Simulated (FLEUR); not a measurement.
# ZnNi: energy against a fixed spin moment, part 2 of 2

Wanted: E(M) for ZnNi, with its minima.

FLEUR MaX-R8.1; PBE; all-electron FLAPW, Dirac cores, scalar-relativistic bands.

So far. Step 2 (Unconstrained state): After 27 cycles the seed has died away: no moment is left. Step 3 (No spin polarisation): Its energy lies +0.0 meV a cell from the free run's.

The database entry behind the starting cell is an old determination (1936), so it need not match the best structure at ambient conditions.

## Step 4: Moment fixed at 0.075 μB

Two Fermi energies hold the total moment; the run starts from the free run's density.

inp.xml reads:

```
<?xml version="1.0" encoding="UTF-8" standalone="no"?>
<fleurInput fleurInputVersion="0.39">
   <comment>
      ZnNi
   </comment>
   <calculationSetup>
      <cutoffs Kmax="3.6" Gmax="10.8" GmaxXC="10.8" numbands="0"/>
      <scfLoop itmax="120" minDistance="0.00002" maxIterBroyd="15" imix="Anderson" alpha="0.05" precondParam="0.0" spinf="2.0" sdNocoIR="T"/>
      <coreElectrons ctail="T" frcor="F" kcrel="0" coretail_lmax="0"/>
      <xcFunctional name="pbe" relativisticCorrections="F"/>
      <magnetism jspins="2" fixed_moment="-0.075"/>
      <soc l_soc="F" theta="0.0" phi="0.0" spav="F"/>
      <expertModes spex="0" secvar="F"/>
      <geometryOptimization l_f="F" forcealpha="1.0" forcemix="BFGS" epsdisp="0.00001" epsforce="0.00001"/>
      <ldaU l_linMix="F" mixParam="0.05" spinf="1.0"/>
   </calculationSetup>
   <cell>
      <bzIntegration valenceElectrons="30.0" mode="hist" fermiSmearingEnergy="0.00183747">
         <kPointListSelection listName="default-1"/>
         <xi:include xmlns:xi="http://www.w3.org/2001/XInclude" href="kpts.xml"> </xi:include>
      </bzIntegration>
      <xi:include xmlns:xi="http://www.w3.org/2001/XInclude" href="sym.xml"> </xi:include>
      <bulkLattice scale="1.0">
         <bravaisMatrix>
            <row-1>    5.4958904881741795     0.0000000000000000     0.0000000000000000</row-1>
            <row-2>    0.0000000000000000     5.4958904881741795     0.0000000000000000</row-2>
            <row-3>    0.0000000000000000     0.0000000000000000     5.4958904881741795</row-3>
         </bravaisMatrix>
      </bulkLattice>
   </cell>
   <atomSpecies>
      <species name="Zinc (Zn)" element="Zn" atomicNumber="30">
         <mtSphere radius="2.32" gridPoints="767" logIncrement="0.016"/>
         <atomicCutoffs lmax="8" lnonsphr="6"/>
         <electronConfig flipSpins="F">
            <coreConfig>(1s1/2) (2s1/2) (2p1/2) (2p3/2) (3s1/2) (3p1/2) (3p3/2)</coreConfig>
            <valenceConfig>(4s1/2) (3d3/2) (3d5/2)</valenceConfig>
         </electronConfig>
         <energyParameters s="4" p="4" d="3" f="4"/>
      </species>
      <species name="Nickel (Ni1.000" element="Ni" atomicNumber="28">
         <mtSphere radius="2.32" gridPoints="767" logIncrement="0.016"/>
         <atomicCutoffs lmax="8" lnonsphr="6"/>
         <electronConfig flipSpins="F">
            <coreConfig>(1s1/2) (2s1/2) (2p1/2) (2p3/2)</coreConfig>
            <valenceConfig>(3s1/2) (3p1/2) (3p3/2) (4s1/2) (3d3/2) (3d5/2)</valenceConfig>
            <stateOccupation state="(3d3/2)" spinUp="1.6" spinDown="1.6"/>
            <stateOccupation state="(3d5/2)" spinUp="2.9" spinDown="1.9"/>
         </electronConfig>
         <energyParameters s="4" p="4" d="3" f="4"/>
         <lo type="SCLO" l="0" n="3" eDeriv="0"/>
         <lo type="SCLO" l="1" n="3" eDeriv="0"/>
      </species>
   </atomSpecies>
   <atomGroups>
      <atomGroup species="Zinc (Zn)">
         <relPos label="                   1">1.000/2.000 1.000/2.000 1.000/2.000</relPos>
         <force calculate="T" relaxXYZ="TTT"/>
      </atomGroup>
      <atomGroup species="Nickel (Ni1.000">
         <relPos label="                   2">.0000000000 .0000000000 .0000000000</relPos>
         <force calculate="T" relaxXYZ="TTT"/>
      </atomGroup>
   </atomGroups>
   <output dos="F" band="F" slice="F">
      <bandDOS minEnergy="-.5*Htr" maxEnergy="0.5*Htr" sigma="0.015" storeEVData="T"/>
      <plotting iplot="0" polar="F">
         <plot TwoD="T" vec1="  1.0  0.0  0.0" vec2="  0.0  1.0  0.0" vec3="  0.0  0.0  1.0" zero="  0.0  0.0  0.0" file="plot"/>
      </plotting>
      <moessbauerParams electricFieldGradient="F" isomerShift="F" coreHyperfine="F" valenceHyperfine="F"/>
   </output>
</fleurInput>
```

The run is started by

```sh
$ OMP_NUM_THREADS=1 mpirun -n 4 fleur_MPI > fleur.log
```

Log:

```text
[banner, memory and clock lines left out]
Welcome to FLEUR        (www.flapw.de)
      MaX-Release 8.1          (www.max-centre.eu)

 ========== k-point set info ==========
 Selected k-point list: default-1
 k-point list type: mesh
 12 x 12 x 12
 Number of k points: 84

 [... set-up left out ...]
 Iteration:     1   Distance:       1.87474658 me/bohr^3
 Iteration:     2   Distance:       1.80163449 me/bohr^3
 Iteration:     3   Distance:       0.16269885 me/bohr^3
 Iteration:     4   Distance:       0.14164713 me/bohr^3
 Iteration:     5   Distance:       0.07516808 me/bohr^3
 Iteration:     6   Distance:       0.02677489 me/bohr^3
 Iteration:     7   Distance:       0.02049182 me/bohr^3
 Iteration:     8   Distance:       0.00684822 me/bohr^3
 Iteration:     9   Distance:       0.00260502 me/bohr^3
 Iteration:    10   Distance:       0.00086856 me/bohr^3
 Iteration:    11   Distance:       0.00051245 me/bohr^3
 Iteration:    12   Distance:       0.00005272 me/bohr^3
 Iteration:    13   Distance:       0.00001390 me/bohr^3

 ********************************************************************
 Run finished successfully
 Stop message:
   all done
 ********************************************************************

--- out.xml (last complete iteration) ---
<iteration numberForCurrentRun="   13" overallNumber="   40">
         [... left out ...]
         <bandgap value="0.0335778664" units="eV"/>
         <sumValenceSingleParticleEnergies value="-8.1388015533" units="Htr"/>
         <bandgap value="0.0371282962" units="eV"/>
         <sumValenceSingleParticleEnergies value="-16.2792835419" units="Htr"/>
         <FermiEnergy value="0.2990077641" units="Htr"/>
         <FixedTotalMoment fermiEnergyUp="0.2962772230" fermiEnergyDown="0.2990077641" units="Htr"/>
         [... left out ...]
         <magneticMomentsInMTSpheres units="muBohr">
            <globalMagMoment atomType="1" vec="0.00000   0.00000  -0.00062"/>
            <globalMagMoment atomType="2" vec="0.00000   0.00000  -0.07465"/>
         </magneticMomentsInMTSpheres>
         [... left out ...]
         <totalEnergy value="    -3316.9703117892" units="Htr">
            <sumOfEigenvalues value="    -1898.9978811367">
               <coreElectrons value="-1882.7185975948"/>
               <valenceElectrons value="-16.2792835419"/>
            </sumOfEigenvalues>
         [... left out ...]
            <freeEnergy value="-3316.9706160939"/>
            <extrapolationTo0K value="-3316.9704639416"/>
         </totalEnergy>
         <densityConvergence units="me/bohr^3">
            <chargeDensity spin="1" distance="0.0000072864"/>
            <chargeDensity spin="2" distance="0.0000086127"/>
            <overallChargeDensity distance="0.0000138995"/>
            <spinDensity distance="0.0000078321"/>
         </densityConvergence>
      </iteration>
```

It took 8 s on 4 MPI ranks of Intel Xeon Platinum 8488C (Sapphire Rapids), shared host; peak memory 0.2 GiB; 31 s of CPU time.

Read from the output:

```yaml
magnetization: -0.075 μB
```

Its energy lies +1.4 meV a cell from the free run's.

## Step 5: Moment fixed at 0.15 μB

Edit inp.xml of step 4 so:

```diff
@@ -10,3 +10,3 @@
       <xcFunctional name="pbe" relativisticCorrections="F"/>
-      <magnetism jspins="2" fixed_moment="-0.075"/>
+      <magnetism jspins="2" fixed_moment="-0.15"/>
       <soc l_soc="F" theta="0.0" phi="0.0" spav="F"/>
```

Log:

```text
[banner, memory and clock lines left out]
Welcome to FLEUR        (www.flapw.de)
      MaX-Release 8.1          (www.max-centre.eu)

 ========== k-point set info ==========
 Selected k-point list: default-1
 k-point list type: mesh
 12 x 12 x 12
 Number of k points: 84

 [... set-up left out ...]
 Iteration:     1   Distance:       3.68633828 me/bohr^3
 Iteration:     2   Distance:       3.54264904 me/bohr^3
 Iteration:     3   Distance:       0.61637091 me/bohr^3
 Iteration:     4   Distance:       0.30022226 me/bohr^3
 Iteration:     5   Distance:       0.27924108 me/bohr^3
[...]
<sumOfEigenvalues value="    -1899.0030838741">
               <coreElectrons value="-1882.7198810406"/>
               <valenceElectrons value="-16.2832028336"/>
            </sumOfEigenvalues>
         [... left out ...]
            <freeEnergy value="-3316.9704789976"/>
            <extrapolationTo0K value="-3316.9703194754"/>
         </totalEnergy>
         <densityConvergence units="me/bohr^3">
            <chargeDensity spin="1" distance="0.0000067781"/>
            <chargeDensity spin="2" distance="0.0000047207"/>
            <overallChargeDensity distance="0.0000023366"/>
            <spinDensity distance="0.0000114453"/>
         </densityConvergence>
      </iteration>
```

Elapsed: 9.1 s, on 4 MPI ranks; peak memory 0.23 GiB; 35 s of CPU time.

This step gave:

| Property | Result |
| --- | --- |
| magnetization | -0.15 μB |

Its energy lies +5.1 meV a cell from the free run's.

## Step 6: Moment fixed at 0.225 μB

Edit inp.xml of step 5 so:

```diff
@@ -10,3 +10,3 @@
       <xcFunctional name="pbe" relativisticCorrections="F"/>
-      <magnetism jspins="2" fixed_moment="-0.15"/>
+      <magnetism jspins="2" fixed_moment="-0.225"/>
       <soc l_soc="F" theta="0.0" phi="0.0" spav="F"/>
```

Log:

```text
[banner, memory and clock lines left out]
Welcome to FLEUR        (www.flapw.de)
      MaX-Release 8.1          (www.max-centre.eu)

 ========== k-point set info ==========
 Selected k-point list: default-1
 k-point list type: mesh
 12 x 12 x 12
 Number of k points: 84

 [... set-up left out ...]
 Iteration:     1   Distance:       5.38141259 me/bohr^3
 Iteration:     2   Distance:       5.16893542 me/bohr^3
 Iteration:     3   Distance:       1.14741825 me/bohr^3
 Iteration:     4   Distance:       0.45702505 me/bohr^3
 Iteration:     5   Distance:       0.44140363 me/bohr^3
[...]
<sumOfEigenvalues value="    -1899.0110123408">
               <coreElectrons value="-1882.7220680927"/>
               <valenceElectrons value="-16.2889442481"/>
            </sumOfEigenvalues>
         [... left out ...]
            <freeEnergy value="-3316.9702547108"/>
            <extrapolationTo0K value="-3316.9701071803"/>
         </totalEnergy>
         <densityConvergence units="me/bohr^3">
            <chargeDensity spin="1" distance="0.0000045764"/>
            <chargeDensity spin="2" distance="0.0000034368"/>
            <overallChargeDensity distance="0.0000046794"/>
            <spinDensity distance="0.0000066041"/>
         </densityConvergence>
      </iteration>
```

The job ended after 8.9 s (4 MPI ranks; peak memory 0.2 GiB).

This step gave:

```yaml
magnetization: -0.225 μB
```

Its energy lies +11.2 meV a cell from the free run's.

## Step 7: E(M)

The other moments were run in the same way.

Energy over the lowest against total spin moment:

| total spin moment (μB a cell) | energy over the lowest (meV a cell) |
| --- | --- |
| 0.000 | 9.1e-4 |
| 0.000 | 0 |
| 0.075 | 1.36 |
| 0.150 | 5.10 |
| 0.225 | 11.2 |
| 0.300 | 21.0 |
| 0.375 | 35.7 |
| 0.450 | 55.6 |
| 0.525 | 79.9 |
| 0.600 | 109 |

Moment, largest sphere moment against total spin moment:

| total spin moment (μB a cell) | moment, largest sphere moment (μB) |
| --- | --- |
| 0.000 | 0 |
| 0.000 | 0 |
| 0.075 | 0.0746 |
| 0.150 | 0.148 |
| 0.225 | 0.218 |
| 0.300 | 0.281 |
| 0.375 | 0.343 |
| 0.450 | 0.407 |
| 0.525 | 0.470 |
| 0.600 | 0.532 |

## Step 8: What came out

```
moment of the free run     : 4.0e-7 μB a cell
moment of the lowest point : 4.0e-7 μB a cell
energy of the spinless run : 9.1e-4 meV a cell over the lowest
```

In words: The curve is lowest at zero moment. The free run fell to the same state without moments. Opposed orders, which also have no total moment, were not run.

[Logs and program files are shortened in this print: banners, set-up blocks, solver, clock and traceback lines can be left out without a mark of their own.]

[Logs are printed without paths, hosts, clocks, repeated set-up lines and the standing remarks that a program may print on its own settings, such as how far it seeks lower states.]

[Hosts, paths, dates, database ids (printed as entryN), source tags and the programs' standing remarks are cut or masked in the printed files.]

[Where a cell is said to come from a database of computed structures, the database is the Materials Project.]
